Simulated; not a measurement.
# H_F (−1) in a 54-atom cell of KF (Fm-3m), part 2 of 2

How does the lattice of KF (Fm-3m) respond to H_F at charge −1, and which states lie at the filling edge? The model is a cell of 54 host atoms with 1 F taken out and 1 H put in.

Plane-wave PAW DFT, PBEsol and HSE06; relaxation and single points of a defect supercell at fixed charge in a uniform background.

So far. Step 3 (Relaxing the atoms, HSE06): The largest force component ends at 0.0294 eV/Å, within the tolerance of 0.03 eV/Å. Step 4 (Levels and charges at this geometry): Under HSE06 at one point at (¼, ¼, ¼), the highest filled state is spin up, spread over 53 of 54 atoms, and the lowest empty one, 0.23 eV above it, is spin down, spread over 53 of 54 atoms.

### Step 4. Levels and charges at this geometry (continued)

Valence density in the ac plane at fractional y = 0.500, through the centre, with atoms of F and H within 0.45 Å of it. It is the smooth field of the valence electrons, not physical close to the nuclei.

Ten steps, logarithmic in the rise over the least value, from '_' (0 e/Å³) to '@' (11 e/Å³), each cell a mean:
```
________________________________________________________________
____..::--::..__________..::----::____________..::--::..________
__..::++##**==::________..--**##**--..________::==**##++::..____
____::++%%@@%%++::______..--##@@@@##--..______..==%%@@@@**--____
____..--**@@%%**--..______..==##@@%%++::________::++%%@@##==..__
________::==++==--..________..--++++==::__________..--++++--..__
__________........______________........______________......____
________________________________________________________________
________________________________________________________________
____..::--::..____________......______________..::--::..________
__..::++##**==::__________..::--::..__________::==**##++::______
____::++%%@@%%++::________..--==++--..________..==%%@@@@**--____
____..--**@@%%**--..________::--====::..________::++%%@@##==..__
________::==++==--..__________..::::....__________..==++++--..__
__________........____________________________________......____
________________________________________________________________
________________________________________________________________
____..::--::..__________..::----::____________..::--::..________
__..::++##**==::________..--**##**--..________::==**##++::..____
____::++%%@@%%++::______..--**@@@@##==..______..==%%@@@@**--____
____..--**@@%%**--..______..==##@@%%++::________::++%%@@##==..__
________::==++==--..________..--++++==::__________..--++++--..__
__________........______________........______________......____
________________________________________________________________
```
Columns run along a (11.3 Å), rows up along c (11.3 Å). Atoms in or near the plane, at fractional coordinates: F at (0.17, 0.17), F at (0.17, 0.50), F at (0.17, 0.83), F at (0.50, 0.17), H at (0.50, 0.50), F at (0.50, 0.83), F at (0.83, 0.17), F at (0.83, 0.50), F at (0.83, 0.83).

Electrostatic potential energy in the ac plane at fractional y = 0.500, through the centre, with atoms of F and H within 0.45 Å of it. With pseudopotentials it is smooth inside the atoms' cores, unlike the true potential.

Ten even steps from '_' (-34 eV) to '@' (9 eV), each cell a mean:
```
@@@@@@@@@@@@@@@@@@@@@@@@@@@@@@@@@@@@@@@@@@@@@@@@@@@@@@@@@@@@@@@@
@@@@@@@@@@@@@@@@@@@@@@@@@@@@@@@@@@@@@@@@@@@@@@@@@@@@@@@@@@@@@@@@
@@@@@@##--==%%@@@@@@@@@@@@@@++--++@@@@@@@@@@@@@@%%==--##@@@@@@@@
@@@@@@**____..##@@@@@@@@@@@@==____--@@@@@@@@@@@@%%::____++@@@@@@
@@@@@@@@++..__==@@@@@@@@@@@@%%--__..##@@@@@@@@@@@@##::__::%%@@@@
@@@@@@@@@@%%**%%@@@@@@@@@@@@@@@@##**@@@@@@@@@@@@@@@@@@####@@@@@@
@@@@@@@@@@@@@@@@@@@@@@@@@@@@@@@@@@@@@@@@@@@@@@@@@@@@@@@@@@@@@@@@
@@@@@@@@@@@@@@@@@@@@@@@@@@@@@@@@@@@@@@@@@@@@@@@@@@@@@@@@@@@@@@@@
@@@@@@@@@@@@@@@@@@@@@@@@@@@@@@@@@@@@@@@@@@@@@@@@@@@@@@@@@@@@@@@@
@@@@@@@@@@@@@@@@@@@@@@@@@@@@@@@@@@@@@@@@@@@@@@@@@@@@@@@@@@@@@@@@
@@@@@@##--==%%@@@@@@@@@@@@@@@@%%@@@@@@@@@@@@@@@@%%==--##@@@@@@@@
@@@@@@**____..##@@@@@@@@@@@@@@==--%%@@@@@@@@@@@@%%::____++@@@@@@
@@@@@@@@++..__==@@@@@@@@@@@@@@%%++##@@@@@@@@@@@@@@##..__::%%@@@@
@@@@@@@@@@%%##%%@@@@@@@@@@@@@@@@@@@@@@@@@@@@@@@@@@@@@@####@@@@@@
@@@@@@@@@@@@@@@@@@@@@@@@@@@@@@@@@@@@@@@@@@@@@@@@@@@@@@@@@@@@@@@@
@@@@@@@@@@@@@@@@@@@@@@@@@@@@@@@@@@@@@@@@@@@@@@@@@@@@@@@@@@@@@@@@
@@@@@@@@@@@@@@@@@@@@@@@@@@@@@@@@@@@@@@@@@@@@@@@@@@@@@@@@@@@@@@@@
@@@@@@@@@@@@@@@@@@@@@@@@@@@@@@@@@@@@@@@@@@@@@@@@@@@@@@@@@@@@@@@@
@@@@@@##--==%%@@@@@@@@@@@@@@++--++@@@@@@@@@@@@@@%%==--##@@@@@@@@
@@@@@@**____..##@@@@@@@@@@@@==____--@@@@@@@@@@@@%%::____++@@@@@@
@@@@@@@@++____==@@@@@@@@@@@@%%--__..##@@@@@@@@@@@@##::__::%%@@@@
@@@@@@@@@@%%##%%@@@@@@@@@@@@@@@@####@@@@@@@@@@@@@@@@@@####@@@@@@
@@@@@@@@@@@@@@@@@@@@@@@@@@@@@@@@@@@@@@@@@@@@@@@@@@@@@@@@@@@@@@@@
@@@@@@@@@@@@@@@@@@@@@@@@@@@@@@@@@@@@@@@@@@@@@@@@@@@@@@@@@@@@@@@@
```
Columns run along a (11.3 Å; values clipped at the 3rd and 97th percentile), rows up along c (11.3 Å). Atoms in or near the plane, at fractional coordinates: F at (0.17, 0.17), F at (0.17, 0.50), F at (0.17, 0.83), F at (0.50, 0.17), H at (0.50, 0.50), F at (0.50, 0.83), F at (0.83, 0.17), F at (0.83, 0.50), F at (0.83, 0.83).

From the caveats of place-levels on the HSE06 run of this state at one point at (¼, ¼, ¼), each cut to its opening words:

- charge −1 (1 μB): how wide its charge is, is not read beside other atoms or cores, and a band state would take no correction
- charge −1 (1 μB): a band-filling correction moves a carrier to the host's band edge, which changes its energy by -0.343 eV
- charge −1 (1 μB): its alignment with the host at atomic sites is doubtful: the cell is too small to show whether the defect's potential has decayed: take a larger one
- charge −1 (1 μB): flagged: gap may close across zone
- charge −1 (1 μB): flagged: stability check not made

### Step 5. What came out

| Item | Value |
| --- | --- |
| charge | −1 |
| total moment | 1.00 μB, locked in the input |
| energy gained in the first finished relaxation of this state as set up | 0.22 eV, from the randomly displaced start |
| largest displacement from the ideal sites (PBEsol) | 0.04 Å |
| neighbours of H28 (PBEsol) | K 2.69, K 2.69, K 2.69, K 2.69, K 2.69, K 2.69 Å |
| move of H28 off its site | 0.00 Å |
| highest filled state at the first k-point | spin up, spread over 53 of 54 atoms |
| lowest empty state at the first k-point | 0.23 eV above it, spin down, spread over 53 of 54 atoms |
| largest moment in an atom's sphere | 0.01 μB on H28, 0.0 Å from the centre |

What this shows: At charge −1 the cell relaxes by 0.22 eV from its start (a figure that depends in part on that start) in its first finished relaxation; after the last one (PBEsol) atoms stand up to 0.04 Å from the ideal sites; at the first k-point the highest filled state is spread over 53 of 54 atoms and the lowest empty one lies 0.23 eV above it. place-levels (HSE06) holds charge −1 at 1 μB, and puts (0/−1) at 8.35 eV (with band filling) above the valence top, with a gap of 8.30 eV. The energy fell by 0.222 eV from the randomly displaced start; against the sites as typed, K51 ends farthest off, by 0.04 Å, once the mean shift is taken out. The forces under HSE06 were under the tolerance (0.03 eV/Å) from the start, so no atom moved. Under HSE06 at one point at (¼, ¼, ¼), the place-levels run that reads this state adds a band-filling term of -0.34 eV, which it does where it finds carriers beyond a band edge of the host. Under HSE06 the spin or a carrier reads as spread out; as far as it is, those hyperfine couplings shrink as the cell grows and aren't those of a centre alone. What this leaves open: one k-point off the zone centre stands for the whole zone.

Measured cost of this study's runs, whether or not they are used above, on shared hosts:

| run | level | formula | atoms | charge | k-mesh | cutoff | hardware | runs | wall time |
| --- | --- | --- | --- | --- | --- | --- | --- | --- | --- |
| SCF | PBEsol | KF | 2 to 54 | 0 | 1×1×1 to 9×9×9 | 420 eV | 8 threads of Arm Neoverse V2 | 2 | 0.72 to 2.2 s each |
| relaxation of atoms | PBEsol, spin-polarised | K27HF26 | 54 | -1 to +1 | 1×1×1 | 420 eV | 8 threads of Arm Neoverse V2 | 2 | 42 to 48 s each |
| relaxation of atoms | PBEsol | K27HF26 | 54 | 0 | 1×1×1 | 420 eV | 8 threads of Arm Neoverse V2 | 1 | 20 s |
| write-host-input (post-processing) | – | KF | 2 | 0 | – | – | 8 threads of Arm Neoverse V2 | 3 | 0.32 to 1.4 s each |
| relaxation of atoms, from a saved state | HSE06, spin-polarised | K27HF26 | 54 | -1 to +1 | 1×1×1 | 420 eV | 8 threads of Arm Neoverse V2 | 2 | 94 to 95 s each |
| relaxation of atoms, from a saved state | HSE06 | K27HF26 | 54 | 0 | 1×1×1 | 420 eV | 8 threads of Arm Neoverse V2 | 1 | 1.8 min |
| SCF and fields at the nuclei, from a saved state | HSE06, spin-polarised | K27HF26 | 54 | -1 to +1 | 1×1×1 | 420 eV | 8 threads of Arm Neoverse V2 | 2 | 4.6 to 4.7 min each |
| SCF, from a saved state | HSE06 | K27HF26 | 54 | 0 | 1×1×1 | 420 eV | 8 threads of Arm Neoverse V2 | 1 | 1.8 min |
| SCF | HSE06 | KF | 54 | 0 | 1×1×1 | 420 eV | 8 threads of Arm Neoverse V2 | 2 | 45 to 97 s each |
| place-levels (post-processing) | HSE06 | K27HF26 | 54 | 0 | – | – | 8 threads of Arm Neoverse V2 | 1 | 0.18 s |
| place-levels (post-processing) (altered settings) | HSE06 | K27HF26 | 54 | 0 | – | – | 8 threads of Arm Neoverse V2 | 1 | 0.17 s |
| cell relaxation | PBEsol | KF | 2 | 0 | 9×9×9 | 420 eV | 4 threads of Intel Xeon Platinum 8259CL at 2.50GHz (Skylake/Cascade Lake) | 1 | 5.4 s |
| DFPT phonons | PBEsol | KF | 2 | 0 | 8×8×8 | 420 eV | 4 threads of Intel Xeon Platinum 8259CL at 2.50GHz (Skylake/Cascade Lake) | 1 | 7.3 s |
| relaxation of atoms | HSE06 | F; H | 2 | 0 | 1×1×1 | 420 eV | 4 threads of Arm Neoverse V1 | 2 | 9.5 to 18 s each |
| SCF | HSE06 | K | 1 | 0 | 6×6×6 | 420 eV | 4 threads of Arm Neoverse V1 | 1 | 8 s |

Each time is that of one step. Some steps read the files of earlier runs, which need not all be listed here.

[Logs are printed without paths, hosts, clocks, repeated set-up lines and the standing remarks that a program may print on its own settings, such as how far it seeks lower states.]

[Hosts, paths, dates, database ids (printed as entryN), source tags and the programs' standing remarks are cut or masked in the printed files.]

[A defect's name tells the site on which it was built; relaxed atoms can leave that site.]

[For some hosts the program warned that the k-mesh of the response run may be too coarse for force constants and the static dielectric constant; such warnings are not shown here.]
